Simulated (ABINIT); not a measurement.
# LiBr (Fm-3m): a self-consistent loop beyond G0W0, cycle by cycle, part 3 of 3

Wanted: G0W0 and self-consistent gaps of LiBr (Fm-3m), with the cost of the cycles.

ABINIT 10.8.3; PBE and many-body steps on it, plane waves. Known limits of the many-body steps: not at the basis limit; no spin-orbit coupling; coarse k mesh.

So far. Step 11 (QSGW, cycle 3): Against the cycle before, the gap moves by +0.154 eV.

## (14) QSGW, cycle 4

This step: QSGW on PBE, plane waves, norm-conserving pseudopotentials.

Contents of run.abi:

```
acell 3*1.0 Angstrom
rprim 
  0.000000000000 2.750650000000 2.750650000000
  2.750650000000 0.000000000000 2.750650000000
  2.750650000000 2.750650000000 0.000000000000
ntypat 2
znucl 3 35
natom 2
typat 1 2
xred 
  0.000000000000 0.000000000000 0.000000000000
  0.500000000000 0.500000000000 0.500000000000
pp_dirpath "pseudos"
pseudos "Li.upf, Br.upf"
ecut 33
ngkpt 4 4 4
nshiftk 1
shiftk 0 0 0
kptopt 1
chksymbreak 0
istwfk *1
occopt 1
irdwfk 1
optdriver 4
nband 141
gwcalctyp 28
ecutsigx 33
symsigma 0
nkptgw 8
kptgw 
  0.0000000000 0.0000000000 0.0000000000
  0.2500000000 0.0000000000 0.0000000000
  0.5000000000 0.0000000000 0.0000000000
  0.2500000000 0.2500000000 0.0000000000
  0.5000000000 0.2500000000 0.0000000000
  -0.2500000000 0.2500000000 0.0000000000
  0.5000000000 0.5000000000 0.0000000000
  -0.2500000000 0.5000000000 0.2500000000
bdgw 
  1 15
  1 15
  1 15
  1 15
  1 15
  1 15
  1 15
  1 15
ecuteps 7
irdscr 1
ppmodel 1
irdqps 1
rhoqpmix 0.3
indata_prefix "in"
outdata_prefix "out"
tmpdata_prefix "tmp"
```

On the command line:

```sh
OMP_NUM_THREADS=1 mpirun -n 4 abinit run.abi > log
```

Log:

```text
.Version 10.8.3 of ABINIT. v10.8.2 released Aug 2026.

 Symmetries : space group Fm -3 m (#225); Bravais cF (face-center cubic)
[... echo of the input left out ...]
== DATASET  1 ==================================================================
-   mpi_nproc: 4, omp_nthreads: 1 (-1 if OMP is not activated)

--- !DatasetInfo
iteration_state: {dtset: 1, }
dimensions: {natom: 2, nkpt: 8, mband: 141, nsppol: 1, nspinor: 1, nspden: 1, mpw: 2637, }
cutoff_energies: {ecut:  33.0, pawecutdg:  -1.0, }
[...]
.  kptgw no:  3; Maximum DeltaE = (  -0.291  -0.067) for band index:  2
[...]
.  kptgw no:  7; Maximum DeltaE = (  -0.072  -0.097) for band index:  2
.  kptgw no:  8; Maximum DeltaE = (  -0.133  -0.042) for band index:  2

== END DATASET(S) ==============================================================
================================================================================

 -outvars: echo values of variables after computation  --------
           etotal      0.0000000000E+00
            nband         141
             nkpt           8
          spgroup         225
 [... the other variables as echoed above ...]

 Calculation completed.
```

The job ended after 7.5 min (4 MPI ranks of Intel Xeon Platinum 8259CL at 2.50GHz (Skylake/Cascade Lake), shared host; peak memory 1.2 GiB).

This step gave:

| Quantity | Value |
| --- | --- |
| quasiparticle gap on the mesh | 8.127 eV |
| gap of the density functional on the mesh | 4.938 eV |
| k of the valence top | 0, 0, 0 |
| k of the conduction bottom | 0, 0, 0 |
| least direct quasiparticle gap on the computed points | 8.127 eV |

Against the cycle before, the gap moves by +0.034 eV.

## (15) Screening, 4×4×4 mesh, 141 bands, screening to 190.5 eV

This step: RPA screening on PBE, plane waves, norm-conserving pseudopotentials.

Contents of run.abi:

```
acell 3*1.0 Angstrom
rprim 
  0.000000000000 2.750650000000 2.750650000000
  2.750650000000 0.000000000000 2.750650000000
  2.750650000000 2.750650000000 0.000000000000
ntypat 2
znucl 3 35
natom 2
typat 1 2
xred 
  0.000000000000 0.000000000000 0.000000000000
  0.500000000000 0.500000000000 0.500000000000
pp_dirpath "pseudos"
pseudos "Li.upf, Br.upf"
ecut 33
ngkpt 4 4 4
nshiftk 1
shiftk 0 0 0
kptopt 1
chksymbreak 0
istwfk *1
occopt 1
irdwfk 1
optdriver 3
nband 141
ecuteps 7
inclvkb 2
awtr 1
symchi 1
gwcalctyp 28
mbpt_sciss 3.364 eV
nqptdm 1
qptdm 
  0 0 0
indata_prefix "in"
outdata_prefix "out"
tmpdata_prefix "tmp"
```

Log:

```text
.Version 10.8.3 of ABINIT. v10.8.2 released Aug 2026.

 Symmetries : space group Fm -3 m (#225); Bravais cF (face-center cubic)
[... echo of the input left out ...]
== DATASET  1 ==================================================================
-   mpi_nproc: 4, omp_nthreads: 1 (-1 if OMP is not activated)

--- !DatasetInfo
iteration_state: {dtset: 1, }
dimensions: {natom: 2, nkpt: 8, mband: 141, nsppol: 1, nspinor: 1, nspden: 1, mpw: 2637, }
cutoff_energies: {ecut:  33.0, pawecutdg:  -1.0, }
[...]
[... chi0 elements left out ...]
 For q-point:  0.000010 0.000020 0.000030
  dielectric constant =   2.7151
  dielectric constant without local fields =   3.0986

  Average fulfillment of the sum rule on Im[epsilon] for q-point    1 :     99.37  [%]
[... wings left out ...]
== END DATASET(S) ==============================================================
================================================================================

 -outvars: echo values of variables after computation  --------
           etotal      0.0000000000E+00
            nband         141
             nkpt           8
          spgroup         225
 [... the other variables as echoed above ...]

 Calculation completed.
```

Run time: 4.4 s. Hardware: 4 MPI ranks; peak memory 0.53 GiB; 16 s of CPU time.

This step gave:

| Item | Value |
| --- | --- |
| ε∞ with local fields, on this mesh, along the program's q direction | 2.715 |
| the same without local fields | 3.099 |
| plasma frequency | 18.20 eV |
| plane waves in the screening matrix | 259 |

This screening uses the functional's bands under a rigid shift, the mean opening of the cycle before.

## (16) Screening, 4×4×4 mesh, 141 bands, screening to 190.5 eV

This step: RPA screening on PBE from quasiparticle energies and orbitals, plane waves, norm-conserving pseudopotentials.

Edit run.abi of step 15 so:

```diff
@@ -29,7 +29,13 @@
 symchi 1
+irdqps 1
 gwcalctyp 28
-mbpt_sciss 3.364 eV
-nqptdm 1
+nqptdm 7
 qptdm 
-  0 0 0
+  0.2500000000 0.0000000000 0.0000000000
+  0.5000000000 0.0000000000 0.0000000000
+  0.2500000000 0.2500000000 0.0000000000
+  0.5000000000 0.2500000000 0.0000000000
+  -0.2500000000 0.2500000000 0.0000000000
+  0.5000000000 0.5000000000 0.0000000000
+  -0.2500000000 0.5000000000 0.2500000000
 indata_prefix "in"
```

Contents of mrgscr.stdin:

```
2
merged
q0_SCR
out_SCR
1
```

On the command line:

```sh
OMP_NUM_THREADS=1 mpirun -n 4 abinit run.abi > log; mrgscr < mrgscr.stdin
```

Log:

```text
.Version 10.8.3 of ABINIT. v10.8.2 released Aug 2026.

 Symmetries : space group Fm -3 m (#225); Bravais cF (face-center cubic)
[... echo of the input left out ...]
== DATASET  1 ==================================================================
-   mpi_nproc: 4, omp_nthreads: 1 (-1 if OMP is not activated)

--- !DatasetInfo
iteration_state: {dtset: 1, }
dimensions: {natom: 2, nkpt: 8, mband: 141, nsppol: 1, nspinor: 1, nspden: 1, mpw: 2637, }
cutoff_energies: {ecut:  33.0, pawecutdg:  -1.0, }
[...]
q-point number  1        q = ( 0.250000, 0.000000, 0.000000) [r.l.u.]
--------------------------------------------------------------------------------
[... chi0 elements left out ...]
  Average fulfillment of the sum rule on Im[epsilon] for q-point    2 :    115.95  [%]

--------------------------------------------------------------------------------
  q-point number  2        q = ( 0.500000, 0.000000, 0.000000) [r.l.u.]
--------------------------------------------------------------------------------
[... chi0 elements left out ...]
  Average fulfillment of the sum rule on Im[epsilon] for q-point    3 :    108.29  [%]

 [... 5 further q-points ...]
```

Elapsed: 18 s, on 4 MPI ranks; peak memory 0.77 GiB; 71 s of CPU time.

This step gave:

| Property | Result |
| --- | --- |
| plasma frequency | 18.20 eV |
| plane waves in the screening matrix | 259 |

This screening reads the quasiparticle levels of the cycle before.

## (17) QSGW, cycle 5

This step: QSGW on PBE, plane waves, norm-conserving pseudopotentials.

Edit run.abi of step 16 so:

```diff
@@ -23,12 +23,10 @@
 irdwfk 1
-optdriver 3
+optdriver 4
 nband 141
-ecuteps 7
-inclvkb 2
-awtr 1
-symchi 1
-irdqps 1
 gwcalctyp 28
-nqptdm 7
-qptdm 
+ecutsigx 33
+symsigma 0
+nkptgw 8
+kptgw 
+  0.0000000000 0.0000000000 0.0000000000
   0.2500000000 0.0000000000 0.0000000000
@@ -40,2 +38,16 @@
   -0.2500000000 0.5000000000 0.2500000000
+bdgw 
+  1 15
+  1 15
+  1 15
+  1 15
+  1 15
+  1 15
+  1 15
+  1 15
+ecuteps 7
+irdscr 1
+ppmodel 1
+irdqps 1
+rhoqpmix 0.3
 indata_prefix "in"
```

On the command line:

```sh
OMP_NUM_THREADS=1 mpirun -n 4 abinit run.abi > log
```

Log:

```text
.Version 10.8.3 of ABINIT. v10.8.2 released Aug 2026.

 Symmetries : space group Fm -3 m (#225); Bravais cF (face-center cubic)
[... echo of the input left out ...]
== DATASET  1 ==================================================================
-   mpi_nproc: 4, omp_nthreads: 1 (-1 if OMP is not activated)

--- !DatasetInfo
iteration_state: {dtset: 1, }
dimensions: {natom: 2, nkpt: 8, mband: 141, nsppol: 1, nspinor: 1, nspden: 1, mpw: 2637, }
cutoff_energies: {ecut:  33.0, pawecutdg:  -1.0, }
[...]
.  kptgw no:  3; Maximum DeltaE = (   0.165  -0.077) for band index:  2
[...]
.  kptgw no:  7; Maximum DeltaE = (   0.002  -0.073) for band index:  2
.  kptgw no:  8; Maximum DeltaE = (   0.029  -0.042) for band index:  2

== END DATASET(S) ==============================================================
================================================================================

 -outvars: echo values of variables after computation  --------
           etotal      0.0000000000E+00
            nband         141
             nkpt           8
          spgroup         225
 [... the other variables as echoed above ...]

 Calculation completed.
```

Elapsed: 6.7 min, on 4 MPI ranks; peak memory 1.2 GiB.

This step gave:

- quasiparticle gap on the mesh: 8.126 eV
- gap of the density functional on the mesh: 4.938 eV
- k of the valence top: 0, 0, 0
- k of the conduction bottom: 0, 0, 0
- least direct quasiparticle gap on the computed points: 8.126 eV

Against the cycle before, the gap moves by −0.001 eV.

## (18) The runs together

Times are wall times on 4 MPI ranks of Intel Xeon Platinum 8259CL at 2.50GHz (Skylake/Cascade Lake), shared host, good to a factor of about two. A run's time includes the screening step that it read.

```csv
run,mesh,bands,screening cutoff (eV),DFT gap (eV),gap on the mesh (eV),direct (eV),ε∞ used,time
G0W0,4×4×4,141,190.5,4.938,7.073,7.073,3.34,36 s
"QSGW, cycle 1",4×4×4,141,190.5,4.938,7.559,7.559,3.34,8.3 min
"QSGW, cycle 2",4×4×4,141,190.5,4.938,7.939,7.939,2.79,8.5 min
"QSGW, cycle 3",4×4×4,141,190.5,4.938,8.093,8.093,2.74,8.1 min
"QSGW, cycle 4",4×4×4,141,190.5,4.938,8.127,8.127,2.72,8 min
"QSGW, cycle 5",4×4×4,141,190.5,4.938,8.126,8.126,2.72,7 min
```

## (19) What came out

```json
{
  "G0W0": "7.073 eV",
  "QSGW, cycle 1": "7.559 eV",
  "QSGW, cycle 2": "7.939 eV",
  "QSGW, cycle 3": "8.093 eV",
  "QSGW, cycle 4": "8.127 eV",
  "QSGW, cycle 5": "8.126 eV",
  "known limits": "not at the basis limit; no spin-orbit coupling; coarse k mesh"
}
```

**Reading.** Only the bands that the input lists are updated; the others, empty or deep, keep the functional's energies or take a rigid shift. QSGW ends at 8.13 eV, +1.05 eV from G0W0, after 5 cycles that took 39 min beside the first screening; the last moved the gap by 0.001 eV. Bands and cutoff are finite, so the gap is not at the basis limit. The miss can reach some tenths of an eV and take either sign; the mesh is an error of its own. The 4×4×4 mesh is coarse for this cell, which bears on the long-range parts of exchange and screening. In the updated screening the q = 0 part is built from Kohn-Sham bands under a rigid shift, the other q from the quasiparticle levels. The many-body steps are scalar-relativistic: spin-orbit coupling is not in them.

[Paths, hosts, dates, memory and timing lines, banners, echoed tables and standing remarks are left out of the program output.]

[Logs are printed without paths, hosts, clocks, repeated set-up lines and the standing remarks that a program may print on its own settings, such as how far it seeks lower states.]

[Runs of the session that timed out or met a known fault of the program may be left out.]

[Hosts, paths, dates, database ids (printed as entryN), source tags and the programs' standing remarks are cut or masked in the printed files.]

[G0W0 gaps are taken among the corrected bands and points alone; a level outside them can change the order at an edge.]

[Where the unnamed code stands beside ABINIT at settings called matched, ABINIT's density can come from a denser mesh and the files from another edition; pairs whose starting gaps differed by over 0.03 eV were left out, so agreement reads better than it is.]
